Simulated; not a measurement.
## ZrB2 (P6/mmm): mode 4 E1u against volume, fitted and tested on a withheld row

System: ZrB2 (P6/mmm), 2 B and 1 Zr in the cell. From the study “Phonons of ZrB2 (P6/mmm) against volume”.

Method: DFT PBEsol, scalar-relativistic, plane waves, PAW; PAW set soft_1. Settings shared by all rows: cutoff 420 eV, 15×15×12 k-mesh. These are harmonic frequencies at zero temperature: anharmonic shifts, linewidths and thermal expansion are left out. The PAW files were made for PBE; the program adapts parts of them to the functional of the run, but their partial waves stay those of PBE, an approximation that was not tested in this session. Only the zone centre was solved, so an instability at another wavevector cannot show here.

Each mode is tracked from rest by its pattern, and modes that stay within 0.3 cm⁻¹ of each other stand once; shape and atoms are relaxed in each cell where symmetry leaves them free; all runs use 15×15×12 k points and Methfessel-Paxton smearing of 0.2 eV.

Computed values, one withheld:

```csv
volume (Å³/atom),mode 4 E1u (cm⁻¹)
9.0692,529.4
9.2707,515.1
9.4723,?
9.6738,487.7
9.8753,474.6
9.9761,468.2
10.077,461.8
10.278,449.4
10.48,437.3
10.681,425.5
```

Q: Choose a law, fit it, and give the withheld mode 4 E1u (volume = 9.4723 Å³/atom).

**Law.** A mode obeys ln ω = const − γ ln V where its Grüneisen parameter γ is constant; over this range γ drifts, so a cubic in u = ln(V/9.9761) is fitted. In symbols, ln ω = c0 + c1 u + c2 u² + c3 u³, with mode 4 E1u in cm⁻¹.

**Fit.** Least squares on 9 rows gives c0 = 6.1488, c1 = -1.3509, c2 = -0.6793 and c3 = -0.35552.

```csv
volume (Å³/atom),ln ω,computed,fit,computed − fit
9.0692,6.2717,529.4,529.37,0.03
9.2707,6.2444,515.1,515.10,0.00
9.6738,6.1897,487.7,487.72,-0.02
9.8753,6.1625,474.6,474.59,0.01
9.9761,6.1489,468.2,468.16,0.04
10.077,6.1351,461.8,461.80,0.00
10.278,6.1079,449.4,449.40,0.00
10.48,6.0806,437.3,437.27,0.03
10.681,6.0533,425.5,425.51,-0.01
```

At u = 0 the slope gives γ = −c1 = 1.35, and γ changes by −2 c2 = 1.36 per unit of ln V.

**Prediction.** At volume = 9.4723 Å³/atom, the fit gives ln ω = 6.2170, so the law predicts 501.21 cm⁻¹. The computed value is 501.2 cm⁻¹, within one unit of its last digit of the prediction. The row lies between fitted rows, so this is an interpolation.

Wall times in the study that this comes from, which may hold more runs than are used here (PBEsol, ZrB2, 3 atoms, k-mesh 15×15×12, cutoff 420 eV), all on 4 threads of Intel Xeon at 2.60GHz (Ice Lake), shared host:

| run | runs | wall time |
| --- | --- | --- |
| cell relaxation | 11 | 3.2 to 7 s each |
| DFPT phonons | 10 | 14 to 16 s each |

[Logs are printed without paths, hosts, clocks, repeated set-up lines and the standing remarks that a program may print on its own settings, such as how far it seeks lower states.]

[Hosts, paths, dates, database ids (printed as entryN), source tags and the programs' standing remarks are cut or masked in the printed files.]
